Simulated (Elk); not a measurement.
# Which kernel shows the exciton? All-electron spectra of CsCdF3 (Pm-3m), part 2 of 2

Aim: the absorption spectrum of CsCdF3 (Pm-3m) from independent particles, RPA, two TDDFT kernels and the Bethe-Salpeter equation.

Elk 11.2.3 (patched build); LDA with a scissors shift, linear response and BSE, all-electron APW+lo. Known limits of the many-body steps: not at the basis limit; bindings not settled in the k mesh.

So far. Step 8 (Adiabatic LDA kernel): ε(0) = 2.29, tallest peak 2.48 at 16.15 eV. Step 10 (BSE): ε(0) = 1.42, tallest peak 2.07 at 6.70 eV; lowest state 6.700 eV.

## Step 11: BSE, triplet (no exchange term)

Level of this step: Bethe-Salpeter equation on LDA with a scissors shift, all-electron APW+lo (Elk).

elk.in

```
tasks
  185
  186
  187

xctype
  3

rgkmax
  8.5

gmaxvr
  18.0

lmaxapw
  10

lmaxo
  8

nxlo
  2

lorbcnd
  .true.

autolinengy
  .true.

tshift
  .false.

ngridk
  4 4 4

vkloff
  0.05 0.15 0.25

nempty
  10

swidth
  0.00551

scissor
  0.12635

gmaxrf
  2.5

wplot
  332 100 0
  0.0 0.6100

optcomp
  1 1
  2 2
  3 3

nvbse
  4

ncbse
  4

hxbse
  .false.

sppath
  './'

avec
  8.4788433582 0.0000000000 0.0000000000
  0.0000000000 8.4788433582 0.0000000000
  0.0000000000 0.0000000000 8.4788433582

atoms
  3
  'Cs.in'
  1
  0.0000000000 0.0000000000 0.0000000000
  'Cd.in'
  1
  0.5000000000 0.5000000000 0.5000000000
  'F.in'
  3
  0.0000000000 0.5000000000 0.5000000000
  0.5000000000 0.0000000000 0.5000000000
  0.5000000000 0.5000000000 0.0000000000
```

The run is started by

```sh
OMP_NUM_THREADS=4 elk > log
```

Numbers of over 12 decimals in the logs are rounded to 6 here.

The program printed:

```text
┌─────────────────────────────────┐
│ Elk code version 11.2.3 started │
└─────────────────────────────────┘

┌────────────────────┐
│ Current task : 185 │
└────────────────────┘
Info(checkmt): changed muffin-tin radius of species 2 (Cd) from   2.6000 to   2.3679
Info(checkmt): changed muffin-tin radius of species 3 (F) from   2.0000 to   1.8215

Info(writehmlbse): setting up BSE Hamiltonian matrix
Info(hmldbse): 1 of 64 k-points
Info(hmldbse): 2 of 64 k-points
[... further progress lines ...]

Info(writehmlbse): BSE Hamiltonian matrix written to HMLBSE.OUT

┌────────────────────┐
│ Current task : 186 │
└────────────────────┘
Info(writeevbse): diagonalising the BSE Hamiltonian matrix

Info(writeevbse):
 BSE eigenvectors and eigenvalues written to EVBSE.OUT
 BSE eigenvalues written to EIGVAL_BSE.OUT

┌────────────────────┐
│ Current task : 187 │
└────────────────────┘

Info(dielectric_bse):
 dielectric tensor written to EPSILON_BSE_ij.OUT
 for components
  i = 1, j = 1
  i = 2, j = 2
  i = 3, j = 3

┌──────────────────┐
│ Elk code stopped │
└──────────────────┘
```

Wall time 3.5 min (4 threads of Arm Neoverse V1, shared host); peak memory 0.38 GiB; 15 min of CPU time.

The lowest triplet lies at 6.671 eV; without spin-orbit coupling triplets are dark, so no spectrum is read.

## Step 12: BSE, no direct term

Edit elk.in of step 11 so:

```diff
@@ -65,3 +65,3 @@
 
-hxbse
+hdbse
   .false.
```

The run is started by

```sh
OMP_NUM_THREADS=4 elk > log
```

The program printed:

```text
┌─────────────────────────────────┐
│ Elk code version 11.2.3 started │
└─────────────────────────────────┘

┌────────────────────┐
│ Current task : 185 │
└────────────────────┘
Info(checkmt): changed muffin-tin radius of species 2 (Cd) from   2.6000 to   2.3679
Info(checkmt): changed muffin-tin radius of species 3 (F) from   2.0000 to   1.8215

Info(writehmlbse): setting up BSE Hamiltonian matrix
Info(hmlxbse): 1 of 64 k-points
Info(hmlxbse): 2 of 64 k-points
[... further progress lines ...]

Info(writehmlbse): BSE Hamiltonian matrix written to HMLBSE.OUT

┌────────────────────┐
│ Current task : 186 │
└────────────────────┘
Info(writeevbse): diagonalising the BSE Hamiltonian matrix

Info(writeevbse):
 BSE eigenvectors and eigenvalues written to EVBSE.OUT
 BSE eigenvalues written to EIGVAL_BSE.OUT

┌────────────────────┐
│ Current task : 187 │
└────────────────────┘

Info(dielectric_bse):
 dielectric tensor written to EPSILON_BSE_ij.OUT
 for components
  i = 1, j = 1
  i = 2, j = 2
  i = 3, j = 3

┌──────────────────┐
│ Elk code stopped │
└──────────────────┘
```

The job ended after 74 s (4 threads; peak memory 0.41 GiB).

ε(0) = 1.33, tallest peak 1.44 at 9.90 eV; lowest state 7.702 eV.

## Step 13: BSE, fewer transitions

Edit elk.in of step 12 so:

```diff
@@ -60,9 +60,6 @@
 nvbse
-  4
+  3
 
 ncbse
-  4
-
-hdbse
-  .false.
+  3
```

The run is started by

```sh
OMP_NUM_THREADS=4 elk > log
```

The program printed:

```text
┌─────────────────────────────────┐
│ Elk code version 11.2.3 started │
└─────────────────────────────────┘

┌────────────────────┐
│ Current task : 185 │
└────────────────────┘
Info(checkmt): changed muffin-tin radius of species 2 (Cd) from   2.6000 to   2.3679
Info(checkmt): changed muffin-tin radius of species 3 (F) from   2.0000 to   1.8215

Info(writehmlbse): setting up BSE Hamiltonian matrix
Info(hmlxbse): 1 of 64 k-points
Info(hmlxbse): 3 of 64 k-points
[... further progress lines ...]

Info(writehmlbse): BSE Hamiltonian matrix written to HMLBSE.OUT

┌────────────────────┐
│ Current task : 186 │
└────────────────────┘
Info(writeevbse): diagonalising the BSE Hamiltonian matrix

Info(writeevbse):
 BSE eigenvectors and eigenvalues written to EVBSE.OUT
 BSE eigenvalues written to EIGVAL_BSE.OUT

┌────────────────────┐
│ Current task : 187 │
└────────────────────┘

Info(dielectric_bse):
 dielectric tensor written to EPSILON_BSE_ij.OUT
 for components
  i = 1, j = 1
  i = 2, j = 2
  i = 3, j = 3

┌──────────────────┐
│ Elk code stopped │
└──────────────────┘
```

It took 3.6 min on 4 threads; peak memory 0.39 GiB; 15 min of CPU time.

ε(0) = 1.36, tallest peak 1.82 at 6.75 eV; lowest state 6.714 eV.

## Step 14: BSE, beyond Tamm-Dancoff

Edit elk.in of step 13 so:

```diff
@@ -60,6 +60,9 @@
 nvbse
-  3
+  4
 
 ncbse
-  3
+  4
+
+bsefull
+  .true.
```

The run is started by

```sh
OMP_NUM_THREADS=4 elk > log
```

The program printed:

```text
┌─────────────────────────────────┐
│ Elk code version 11.2.3 started │
└─────────────────────────────────┘

┌────────────────────┐
│ Current task : 185 │
└────────────────────┘
Info(checkmt): changed muffin-tin radius of species 2 (Cd) from   2.6000 to   2.3679
Info(checkmt): changed muffin-tin radius of species 3 (F) from   2.0000 to   1.8215

Info(writehmlbse): setting up BSE Hamiltonian matrix
Info(hmlxbse): 1 of 64 k-points
Info(hmlxbse): 2 of 64 k-points
[... further progress lines ...]

Info(writehmlbse): BSE Hamiltonian matrix written to HMLBSE.OUT

┌────────────────────┐
│ Current task : 186 │
└────────────────────┘
Info(writeevbse): diagonalising the BSE Hamiltonian matrix

Info(writeevbse):
 BSE eigenvectors and eigenvalues written to EVBSE.OUT
 BSE eigenvalues written to EIGVAL_BSE.OUT

┌────────────────────┐
│ Current task : 187 │
└────────────────────┘

Info(dielectric_bse):
 dielectric tensor written to EPSILON_BSE_ij.OUT
 for components
  i = 1, j = 1
  i = 2, j = 2
  i = 3, j = 3

┌──────────────────┐
│ Elk code stopped │
└──────────────────┘
```

It took 7.9 min on 4 threads; peak memory 0.45 GiB.

ε(0) = 1.42, tallest peak 2.07 at 6.70 eV; lowest state 6.700 eV.

## Step 15: BSE, more valence bands than there are

Edit elk.in of step 14 so:

```diff
@@ -60,3 +60,3 @@
 nvbse
-  4
+  200
 
@@ -64,5 +64,2 @@
   4
-
-bsefull
-  .true.
```

The run is started by

```sh
OMP_NUM_THREADS=4 elk > log
```

The program printed:

```text
┌─────────────────────────────────┐
│ Elk code version 11.2.3 started │
└─────────────────────────────────┘

┌────────────────────┐
│ Current task : 185 │
└────────────────────┘
Info(checkmt): changed muffin-tin radius of species 2 (Cd) from   2.6000 to   2.3679
Info(checkmt): changed muffin-tin radius of species 3 (F) from   2.0000 to   1.8215

Error(genidxbse): not enough valence states, reduce nvbse
```

Wall time 0.85 s (4 threads); peak memory 0.18 GiB.

The run stopped with an error after 0.85 s.

The program's words: Error(genidxbse): not enough valence states, reduce nvbse

The fault put into this input: more valence bands than there are.

## Step 16: The spectra together

All on the shifted 4×4×4 mesh, broadened by 0.15 eV. Times are wall times on 4 threads of Arm Neoverse V1, shared host, good to a factor of about two. BSE times leave out the screening step.

| level | ε(0) | tallest peak (eV) | height | lowest state (eV) | binding (eV) | time |
| --- | --- | --- | --- | --- | --- | --- |
| independent particles | 2.41 | 16.05 | 4.02 | - | - | 7.6 s |
| RPA with local fields | 2.25 | 16.15 | 2.24 | - | - | 77 s |
| bootstrap kernel | 2.76 | 8.95 | 4.39 | - | - | 77 s |
| adiabatic LDA kernel | 2.29 | 16.15 | 2.48 | - | - | 84 s |
| BSE | 1.42 | 6.70 | 2.07 | 6.700 | 0.997 | 4.6 min |
| BSE, triplet (no exchange term) | - | - | - | 6.671 | 1.027 | 3.5 min |
| BSE, no direct term | 1.33 | 9.90 | 1.44 | 7.702 | -0.004 | 74 s |
| BSE, fewer transitions | 1.36 | 6.75 | 1.82 | 6.714 | 0.984 | 3.6 min |
| BSE, beyond Tamm-Dancoff | 1.42 | 6.70 | 2.07 | 6.700 | 0.998 | 7.9 min |

## Step 17: What came out

```json
{"LDA gap": "3.05 eV", "TB09 gap": "6.45 eV (loop not fully converged; the shift rests on it)", "lowest exciton, BSE": "6.70 eV (not settled in the k mesh)", "kernel nearest to BSE": "bootstrap kernel"}
```

Judged by the weight under ε₂ up to 1 eV above the direct gap, bootstrap kernel comes nearest to BSE (80 % of it); the others hold 20 % (RPA with local fields), 20 % (adiabatic LDA kernel) and 20 % (independent particles). BSE puts the lowest exciton at 6.70 eV, 1.00 eV under the least direct gap on this mesh; one mesh cell's Coulomb term is 1.01 eV, so the binding is not shown settled. Local fields lower ε(0) from 2.41 to 2.25. BSE gives 1.42 from its narrow window of bands, against 1.33 without the direct term. No kernel puts its tallest peak under the direct gap; smaller peaks under it are not judged by this test. The variant «triplet (no exchange term)» moves the lowest state by −0.030 eV. The variant «no direct term» moves the lowest state by +1.002 eV. The variant «fewer transitions» moves the lowest state by +0.014 eV. The variant «beyond Tamm-Dancoff» moves the lowest state by under 1 meV. The mesh is coarse, so peak shapes are jagged and only trends between levels carry over. The shifted mesh breaks the symmetry, so axes that should agree can differ.

[Paths, hosts, dates, memory and timing lines, banners, echoed tables and standing remarks are left out of the program output.]

[Logs are printed without paths, hosts, clocks, repeated set-up lines and the standing remarks that a program may print on its own settings, such as how far it seeks lower states.]

[Runs of the session that timed out or met a known fault of the program may be left out.]

[Hosts, paths, dates, database ids (printed as entryN), source tags and the programs' standing remarks are cut or masked in the printed files.]
